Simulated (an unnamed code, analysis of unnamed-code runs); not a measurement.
# Interstitial Mn in Si: charge-transition level, PBE, part 2 of 2

Subject: interstitial Mn in Si. Wanted: its charge-transition level, in one set-up (PBE, 64-site cell, PBE lattice, 420 eV, k: the single point 1/4 1/4 1/4 then 2x2x2 shifted 0.5 0.5 0.5). The model is a cell of 64 host atoms with 1 Mn put in. The level is the Fermi energy at which two charge states have equal formation energy, after a correction for the images of the charge. A local or semilocal functional is the cheapest first rung.

unnamed code; PBE, 64-site cell, PBE lattice, 420 eV, k: the single point 1/4 1/4 1/4 then 2x2x2 shifted 0.5 0.5 0.5.

So far: The starting structure; Relaxation, charge +1.

### Step 3. Single point, charge +1

The relaxed structure is kept, and the final numbers are taken at the final level and k-points.

This step: plane-wave PAW DFT, PBE; single point of a defect supercell.

Input file point0/input.yaml:

```yaml
crystal:
  lattice:
    - [10.93956648, 0.0, 0.0]
    - [0.0, 10.93956648, 0.0]
    - [0.0, 0.0, 10.93956648]
  atoms:
    - { symbol: Si, position: [0.000296468, 0.000219618, 0.249777721] }
    - { symbol: Si, position: [0.000722273, 0.249473172, 0.000951692] }
[... 20 atom lines left out ...]
    - { symbol: Si, position: [0.376260503, 0.62478811, 0.125012835] }
[... 14 atom lines left out ...]
    - { symbol: Si, position: [0.624795235, 0.376073063, 0.125066342] }
[... 10 atom lines left out ...]
    - { symbol: Si, position: [0.496614816, 0.496448677, 0.257443424] }
    - { symbol: Si, position: [0.496546323, 0.757300669, -0.003285232] }
    - { symbol: Si, position: [0.757133338, 0.496542324, -0.003105876] }
    - { symbol: Si, position: [0.751331814, 0.751183762, 0.251524778] }
    - { symbol: Si, position: [0.624569035, 0.62450383, 0.379122715] }
    - { symbol: Si, position: [0.624575215, 0.878850687, 0.124797444] }
    - { symbol: Si, position: [0.878903656, 0.624523465, 0.124827144] }
[... 4 atom lines left out ...]
    - { symbol: Si, position: [0.75023869, 0.750218253, 0.751597931] }
    - { symbol: Si, position: [0.624777822, 0.624802543, 0.876428108] }
[... 3 atom lines left out ...]
    - { symbol: Mn, position: [0.624370984, 0.624767386, 0.124814917], spin: 4.0 }
  host:
    repeats: [2, 2, 2]
    atoms:
      - { symbol: Si, position: [0.0, 0.0, 0.5] }
      - { symbol: Si, position: [0.0, 0.5, 0.0] }
      # ... 6 more atoms of the perfect host
total_charge: 1
basis:
  ecutwfc: 420
  xc_grid: 2
hamiltonian:
  xc: pbe
kpoints:
  mp_grid: { grid: [2, 2, 2], shift: [0.5, 0.5, 0.5] }
magnetization:
  spin_polarized: true
  initial_magnetization: 4
  spin_locking: { lock_magnetization: hard }
scf:
  occupations: { method: fermi_dirac, width: 0.01 }
  max_iter: 120
output:
  forces: true
  charged_corrections:
    epsilon: 12.98
    static_epsilon: 12.98
    defect_position: [0.625, 0.625, 0.125]
  eigenvalues: true
checkpoint:
  read: "../relax0.run"
  write: "../point0.run"
  compress: false
  write_wavefunctions: true
  write_every: 100000
```

Launch:

```console
$ dft run input.yaml --threads 2 --pin off --max-ram 4710MiB --backend cpu --events-out ev --progress --plain --runs-dir out
```

Numbers of over 12 decimals in the logs are rounded to 6 here.

Log:

```text
[...]
Crystal: 65 atoms, lattice volume = 1309.183 Å³
Basis set: ecut = 420 eV, 25677 PW (Γ), exchange–correlation on 150×150×150 points (8 copies of the dense FFT grid, shifted against one another)
Bands: 202, of which v1, the nominal top of the filled ones, is band 135 counted from 1 (134 counted from 0)
Symmetry: 1 space group operations
[...]
k-points: 4 of 8 (time reversal used)
[...]
Stability of the state it starts from, as read at its close in the collinear treatment: not read negative (Ritz values of 1 − χ₀K, real part plus size of imaginary part, from 0.69 to 1.1, by its mixing steps under no symmetry); [...]
Starting moments: Σ|m| = 4 μB on 1 of 65 sites; this step starts from the density that it was given
[...]
iter 1 solved again at ethr=2.42e-5 eV; its pass at ethr=3.10e-3 eV (dr2=6.54e-2 eV) is discarded
[...]
[... 20 atoms left out ...]
  atom  23  Si    -0.03189955    -0.01587638    -0.01459140
  [... 14 atoms left out ...]
  atom  38  Si    -0.01443157    -0.02924157    -0.01591234
  [... 10 atoms left out ...]
  atom  49  Si     0.03022233     0.03521903    -0.00329308
  atom  50  Si     0.02969271    -0.00462245     0.03193550
  atom  51  Si    -0.00380768     0.03420252     0.03098005
  atom  52  Si     0.15881289     0.16573170     0.16175314
  [... 1 atom left out ...]
  atom  54  Si    -0.05340055    -0.02170141    -0.05361525
  atom  55  Si    -0.02141541    -0.05607624    -0.05552588
  [... 5 atoms left out ...]
  atom  61  Si    -0.01465212    -0.01579476    -0.03073005
  [... 3 atoms left out ...]
  atom  65  Mn    -0.10657598    -0.12274510    -0.11423581
  max |Σ_I F_I| component: 1.24e-5 eV/Å
--- Charged-cell corrections in eV (Makov–Payne, q = +1.000 e, ε = 12.980) ---
[...]
E_corr1          = +0.143864  (monopole, q²α_M/2εL)
[...]
--- Band table (eV; the first three rows and the last of 8) ---
[...]
[... further k-points left out ...]
[key lines of the parts left out:]
SCF converged after 9 iterations
Magnetization: 4.0000 μB (137.0000 up, 133.0000 down)
Free energy (F): -44595.539103 eV
Fermi energy:    6.501353 (↑ 6.517006, ↓ 6.501353) eV
```

Elapsed: 4.1 min, on 2 threads of Arm Neoverse V2, shared host; peak memory 3.6 GiB.

Numbers from this step:

```
free energy                           : -44595.5391 eV
total moment                          : 4 μB
integral of the absolute spin density : 4.472 μB
spin contamination                    : 0.1659
```

The other runs of this kind differ in structure, charge or spin alone:

```csv
run,outcome,energy less the first (eV),moment (μB),time
"single point, charge +1",converged,0.0000,4.00,4.1 min
"single point, charge 0",converged,6.5824,3.00,4.4 min
```

### Step 4. Charge-transition levels

A charged cell feels its images and has its own zero of potential; this step corrects both and places the level between the host's band edges.

This step: place-levels on PBE runs: charge-transition levels with image-charge correction and potential alignment at the atomic sites.

Input file levels.yaml:

```yaml
host:
  run: host.point.run
  levels_from: { run: edges.run }
states: [point0.run, point1.run]
geometry_from:
  point0.run: relax0.run
  point1.run: relax1.run
  host.point.run: host.relax.run
```

Launch:

```console
$ dft place-levels levels.yaml -- --threads 2 --pin off --max-ram 4710MiB
```

Log:

```text
(+1/0) 0.243 eV above the valence edge, 0.353 eV under the conduction edge
  edges by pbe of host.levels_from (edges.run), its mesh sampled to repeats of 27.07 Å (the valence edge +0.289 eV and the conduction edge -0.316 eV from those of the host's own run), gap 0.596 eV; the host is sampled to repeats of 30.94 Å
  the defect's cells are sampled to repeats of 30.94 Å, like sampling
  charge +1: -44595.2200 eV with its correction of +0.319 eV, at epsilon 12.98, aligned at sites: +0.1752 eV, mean over 34 atomic sites at or beyond 5.47 Å from the defect at [0.6250, 0.6250, 0.1250], with +0.000000 for the charge's moments and without [...]
  charge 0: +0.000 eV for its dipole among its images, +0.000 omitted
  of states[0] (point0.run): how wide its charge is, is not read beside other atoms or cores, and a band state would take no correction. [...]
```

Run time: 0.15 s. Hardware: 2 threads.

This step gave:

```
gap : 0.5955 eV
```

### Step 5. Results

| Property | Result |
| --- | --- |
| static dielectric constant used | 13.0 |
| band gap of the host | 0.60 eV |
| (plus 1/0) level below the conduction-band bottom | 0.35 eV |
| time of the whole chain | 28 min on 2 threads |

**Reading.** (+1/0) level below the conduction-band bottom: computed 0.35 eV, measured 0.42 eV; 0.07 eV shallower than the measurement. The level is counted in a gap of 0.60 eV, and the correction is screened by a dielectric constant of 13.0 from a linear-response run on the host (PBE). Levels hang on the band edges, which semilocal functionals place too close together.

[Logs are printed without paths, hosts, clocks, repeated set-up lines and the standing remarks that a program may print on its own settings, such as how far it seeks lower states.]

[Hosts, paths, dates, database ids (printed as entryN), source tags and the programs' standing remarks are cut or masked in the printed files.]

[For some hosts the program warned that the k-mesh of the response run may be too coarse for force constants and the static dielectric constant; such warnings are not shown here.]
